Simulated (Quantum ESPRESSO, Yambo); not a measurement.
# Quasiparticle gap of TlBr (Pm-3m) in Yambo, part 2 of 3

Wanted: ground state, empty states, screening and self-energy for TlBr (Pm-3m).

Quantum ESPRESSO 7.5 and Yambo 5.3.0; PBE and many-body steps on it, plane waves. Known limits of the many-body steps: not at the basis limit; exchange with frozen shells missing; coarse k mesh.

So far. Step 2 (Ground state): The gap is indirect, with the least direct gap 0.40 eV higher. Step 3 (Bands along the symmetry lines): The gap is 1.251 eV, as in the run before at this level.

**4. Empty states on the mesh, 4×4×4 mesh, 350 bands**

Level of this step: DFT, PBE with spin-orbit coupling, plane waves, norm-conserving pseudopotentials (Quantum ESPRESSO).

The sums over transitions need many empty states on a uniform mesh; this step solves for them.

The input, pw.in:

```
&control
  calculation = 'nscf'
  prefix = 'x'
  outdir = 'o'
  pseudo_dir = 'pseudo'
/
&system
  ibrav = 0
  nat = 2
  ntyp = 2
  ecutwfc = 54.0
  nbnd = 350
  force_symmorphic = .true.
  noncolin = .true.
  lspinorb = .true.
/
&electrons
  conv_thr = 1e-9
  electron_maxstep = 80
  diago_full_acc = .true.
  diago_thr_init = 5e-6
/
ATOMIC_SPECIES
  Tl 204.38 Tl.upf
  Br 79.904 Br.upf
CELL_PARAMETERS angstrom
  3.9800000000 0.0000000000 0.0000000000
  0.0000000000 3.9800000000 0.0000000000
  0.0000000000 0.0000000000 3.9800000000
ATOMIC_POSITIONS crystal
  Tl 0.0000000000 0.0000000000 0.0000000000
  Br 0.5000000000 0.5000000000 0.5000000000
K_POINTS automatic
  4 4 4 0 0 0
```

The run is started by

```console
$ OMP_NUM_THREADS=1 mpirun -n 4 pw.x -nk 4 -in pw.in > pw.out
```

Log:

```text
[banner, memory and clock lines left out]
Program PWSCF v.7.5 starts

     Atomic positions and unit cell read from directory:
     o/x.save/

     Message from routine setup:
     using ibrav=0 with symmetry is DISCOURAGED, use correct ibrav instead

     G-vector sticks info

     bravais-lattice index     =            0
     lattice parameter (alat)  =       7.5211  a.u.
     unit-cell volume          =     425.4473 (a.u.)^3
     number of atoms/cell      =            2
     number of atomic types    =            2
     number of electrons       =        20.00
     number of Kohn-Sham states=          350
     kinetic-energy cutoff     =      54.0000  Ry
     charge density cutoff     =     216.0000  Ry
     Exchange-correlation= PBE
                           (   1   4   3   4   0   0   0)
     Non magnetic calculation with spin-orbit

     celldm(1)=   7.521110  celldm(2)=   0.000000  celldm(3)=   0.000000
     celldm(4)=   0.000000  celldm(5)=   0.000000  celldm(6)=   0.000000

     crystal axes: (cart. coord. in units of alat)
               a(1) = (   1.000000   0.000000   0.000000 )
               a(2) = (   0.000000   1.000000   0.000000 )
               a(3) = (   0.000000   0.000000   1.000000 )

     reciprocal axes: (cart. coord. in units 2 pi/alat)
               b(1) = (  1.000000  0.000000  0.000000 )
               b(2) = (  0.000000  1.000000  0.000000 )
               b(3) = (  0.000000  0.000000  1.000000 )
     Pseudo is Norm-conserving + core correction, Zval = 13.0
     Generated using ONCVPSP code by D. R. Hamann
     Using radial grid of 2130 points, 10 beta functions with:
     Pseudo is Norm-conserving + core correction, Zval =  7.0
     Generated using ONCVPSP code by D. R. Hamann
     Using radial grid of 1110 points, 10 beta functions with:
     Tl               13.00   204.38000     Tl( 1.00)
     Br                7.00    79.90400     Br( 1.00)

     48 Sym. Ops., with inversion, found

   Cartesian axes

     site n.     atom                  positions (alat units)
         1        Tl     tau(   1) = (   0.0000000   0.0000000   0.0000000  )
         2        Br     tau(   2) = (   0.5000000   0.5000000   0.5000000  )

     number of k points=    10
                       cart. coord. in units 2pi/alat
        k(    1) = (   0.0000000   0.0000000   0.0000000), wk =   0.0156250
        k(    2) = (   0.0000000   0.0000000   0.2500000), wk =   0.0937500
        k(    3) = (   0.0000000   0.0000000  -0.5000000), wk =   0.0468750
[...]
k(    9) = (   0.2500000  -0.5000000  -0.5000000), wk =   0.0937500
        k(   10) = (  -0.5000000  -0.5000000  -0.5000000), wk =   0.0156250

     Dense  grid:    22887 G-vectors     FFT dimensions: (  36,  36,  36)

     The potential is recalculated from file :
     o/x.save/charge-density

     Starting wfcs are   26 randomized atomic wfcs +  324 random wfcs

     Band Structure Calculation

     End of band structure calculation

          k = 0.0000 0.0000 0.0000 (  2897 PWs)   bands (ev):

    -8.4302  -8.4302  -5.9372  -5.9372  -5.9372  -5.9372  -3.7886  -3.7886
    -3.7886  -3.7886  -3.6693  -3.6693   0.7082   0.7082   3.6275   3.6275
     4.1830   4.1830   4.1830   4.1830  11.0055  11.0055  12.3572  12.3572
[...]
[... 32 further rows ...]
[...]
103.3254 103.3254 103.3411 103.3411 105.0885 105.0885

          k = 0.0000 0.0000 0.2500 (  2838 PWs)   bands (ev):

[...]
[... 32 further rows ...]
[...]
107.0465 107.0465 107.9979 107.9979 108.0381 108.0381

          k = 0.0000 0.0000-0.5000 (  2874 PWs)   bands (ev):

[...]
36.3700  36.3700  36.5281  36.5281  36.5464  36.5464  39.3067  39.3067
     [... 32 further rows ...]
   104.7132 104.7132 104.7663 104.7663 104.9015 104.9015 104.9878 104.9878
   105.0021 105.0021 105.8937 105.8937 106.0313 106.0313

          k = 0.0000 0.2500 0.2500 (  2848 PWs)   bands (ev):

     [... further k-points ...]

     highest occupied, lowest unoccupied level (ev):     5.3645    6.6152

     XML data file, pseudopotentials, collected wavefunctions
```

Wall time 93 s (4 MPI ranks of Arm Neoverse V1, shared host); peak memory 0.91 GiB; 6.2 min of CPU time.

Numbers from this step:

- gap: 1.251 eV
- k of the valence top: 0, 0, -0.5
- k of the conduction bottom: -0.5, -0.5, -0.5
- least direct gap: 1.651 eV
- k points computed: 10
- lowest point of the top converged band, above the valence top: 99.7240 eV

On this mesh the gap is 1.251 eV.

**5. Conversion and set-up**

This step: Yambo 5.3.0; conversion and set-up on PBE with spin-orbit coupling, plane waves, norm-conserving pseudopotentials.

The states are converted to the many-body program's format and the q mesh is built.

The run is started by

```console
$ (cd o/x.save; p2y > p2y.log; mv SAVE ../..); yambo > setup.log
```

Log:

```text
 Yambo, version 5.3.0

 [02] CORE Variables Setup
 =========================

  [02.01] Unit cells
  ==================

  Cell kind             :  CUB
  Atoms in the cell     :  Tl  Br
  number of Tl atoms    :  1
  number of Br atoms    :  1

  List of atomic masses
  Mass of Tl    :  204.3800
  Mass of Br    :  79.90400

  List of atomic coordinates    : [cc]
  Tl1       :  0.000000  0.000000  0.000000  order 1
  Br1       :  3.760555  3.760555  3.760555  order 2

  Alat factors          :  7.521110  7.521110  7.521110 [a.u.]
  Direct lattice volume :  425.4473 [a.u.]
  Direct lattice vectors:  A[ 1 ]  A[ 2 ]  A[ 3 ]
   A[ 1 ]:  1.000000  0.000000  0.000000  [iru]
   7.521110  0.000000  0.000000  [cc]
   A[ 2 ]:  0.000000  1.000000  0.000000  [iru]
   0.000000  7.521110  0.000000  [cc]
   A[ 3 ]:  0.000000  0.000000  1.000000  [iru]
   0.000000  0.000000  7.521110  [cc]

  Recip. lattice volume :  0.583034 [a.u.]
  Recip. lattice vectors:  B[ 1 ]  B[ 2 ]  B[ 3 ]
   B[ 1 ]:  1.000000  0.000000  0.000000  [iku]
   0.835407  0.000000  0.000000  [cc]
   B[ 2 ]:  0.000000  1.000000  0.000000  [iku]
   0.000000  0.835407  0.000000  [cc]
   B[ 3 ]:  0.000000  0.000000  1.000000  [iku]
   0.000000  0.000000  0.835407  [cc]

  [02.02] Symmetries
  ==================

  Inversion symmetry    : yes
  Spatial inversion     : yes
  Inversion index       :  25
  K-space Time-reversal : no
  Magnetic symmetries   : no
  Group table correct   : yes
  Symmetries units      :  [cc]

   [S  1]:  1.000000  0.000000  0.000000  0.000000  1.000000  0.000000  0.000000  0.000000  1.000000
   [S  2]: -1.000000  0.000000  0.000000  0.000000 -1.000000  0.000000  0.000000  0.000000  1.000000
   [S  3]: -1.000000  0.000000  0.000000  0.000000  1.000000  0.000000  0.000000  0.000000 -1.000000
[...]
[... 36 further rows ...]
   [S 47]:  0.000000  1.000000  0.000000  0.000000  0.000000 -1.000000  1.000000  0.000000  0.000000
   [S 48]:  0.000000 -1.000000  0.000000  0.000000  0.000000  1.000000  1.000000  0.000000  0.000000

  [02.03] Reciprocal space
  ========================

  nG shells         :  261
  nG charge         :  22887
  nG WFs            :   3691
  nC WFs            :  2897
  G-vecs. in first 26 shells:  [ Number ]
     1    7   19   27   33   57   81   93  123
    147   171   179   203   251   257   305   341   365
    389   437   461   485   515   587   619   691
  ...
  Shell energy in first 26 shells:  [ mHa ]
    0.00000      348.952      697.904      1046.86      1395.81      1744.76      2093.71      2791.62      3140.57
    3489.52      3838.47      4187.43      4536.38      4885.33      5583.23      5932.19      6281.14      6630.09
    6979.04      7327.99      7676.95      8374.85      8723.80      9072.76      9421.71      10119.6
  ...

  [02.04] K-grid lattice
  ======================

  Compatible Grid is   : 3D
[...]
Grid dimensions      :   4   4   4
  K lattice UC volume  :  0.009110 [a.u.]

  IBZ K-points                                      :  10
  BZ  K-points                                      :   64

  K/Q-points units:
  rlu = crystal or reduced units; cc = cartesian coordinates; iku = interal k-units

  K [ 1]         [rlu]:  0.000000  0.000000  0.000000
         WF components:  2897
  K [ 2]         [rlu]:  0.000000  0.000000  0.250000
         WF components:  2838
  K [ 3]         [rlu]:  0.000000  0.000000 -0.500000
         WF components:  2874
[...]
K [ 8]         [rlu]:  0.250000  0.250000 -0.500000
[...]
K [ 9]         [rlu]:  0.250000 -0.500000 -0.500000
         WF components:  2856
  K [10]         [rlu]: -0.500000 -0.500000 -0.500000
         WF components:  2872

  [02.05] Energies & Occupations
  ==============================

  [X] === General ===
  [X] Electronic Temperature                        :  0.000000  0.000000 [eV K]
  [X] Bosonic    Temperature                        :  0.000000  0.000000 [eV K]
  [X] Finite Temperature mode                       : no
  [X] El. density                                   :  0.31723E+24 [cm-3]
  [X] Fermi Level                                   :  5.364503 [eV]

  [X] === Gaps and Widths ===
  [X] Conduction Band Min                           :  1.250663 [eV]
  [X] Valence Band Max                              :  0.000000 [eV]
  [X] Filled Bands                                  :  20
  [X] Empty Bands                                   :    21   350
  [X] Direct Gap                                    :  1.651389 [eV]
  [X] Direct Gap localized at k                     :  3
  [X] Indirect Gap                                  :  1.250663 [eV]
  [X] Indirect Gap between kpts                     :   3  10
  [X] Last valence band width                       :  1.847616 [eV]
  [X] 1st conduction band width                     :  4.390372 [eV]

  E @ K [ 1]:  [eV]
  -13.79475 -13.79475 -11.30167 -11.30167 -11.30167 -11.30167  -9.15312  -9.15312
[...]
occ @ K [ 1]
[...]
E @ K [ 2]:  [eV]
[...]
occ @ K [ 2]
[...]
E @ K [ 3]:  [eV]
[...]
occ @ K [ 3]
[...]
E @ K [ 8]:  [eV]
[...]
occ @ K [ 8]
[...]
E @ K [ 9]:  [eV]
[...]
occ @ K [ 9]
[...]
E @ K [10]:  [eV]
[...]
occ @ K [10]
[...]
0.000000  0.000000  0.000000  0.000000  0.000000  0.000000  0.000000  0.000000
   0.000000  0.000000  0.000000  0.000000  0.000000  0.000000  0.000000  0.000000

 [03] Transferred momenta grid and indexing
 ==========================================

 IBZ Q-points                                      :  10
 BZ  Q-points                                      :   64

 K/Q-points units:
 rlu = crystal or reduced units; cc = cartesian coordinates; iku = interal k-units

 Q [ 1]         [rlu]:  0.000000  0.000000  0.000000
 Q [ 2]         [rlu]:  0.000000  0.000000  0.250000
 Q [ 3]         [rlu]:  0.000000  0.000000 -0.500000
[...]
Q [ 8]         [rlu]:  0.250000  0.250000 -0.500000
 Q [ 9]         [rlu]:  0.250000 -0.500000 -0.500000
 Q [10]         [rlu]: -0.500000 -0.500000 -0.500000

  [03.01] X indexes
  =================

   [03.01.01] Sigma indexes
   ========================

 [06] Game Over & Game summary
```

[end of part 2 of 3]

[Paths, hosts, dates, memory and timing lines, banners, echoed tables and standing remarks are left out of the program output.]

[Logs are printed without paths, hosts, clocks, repeated set-up lines and the standing remarks that a program may print on its own settings, such as how far it seeks lower states.]

[Runs of the session that timed out or met a known fault of the program may be left out.]

[Hosts, paths, dates, database ids (printed as entryN), source tags and the programs' standing remarks are cut or masked in the printed files.]
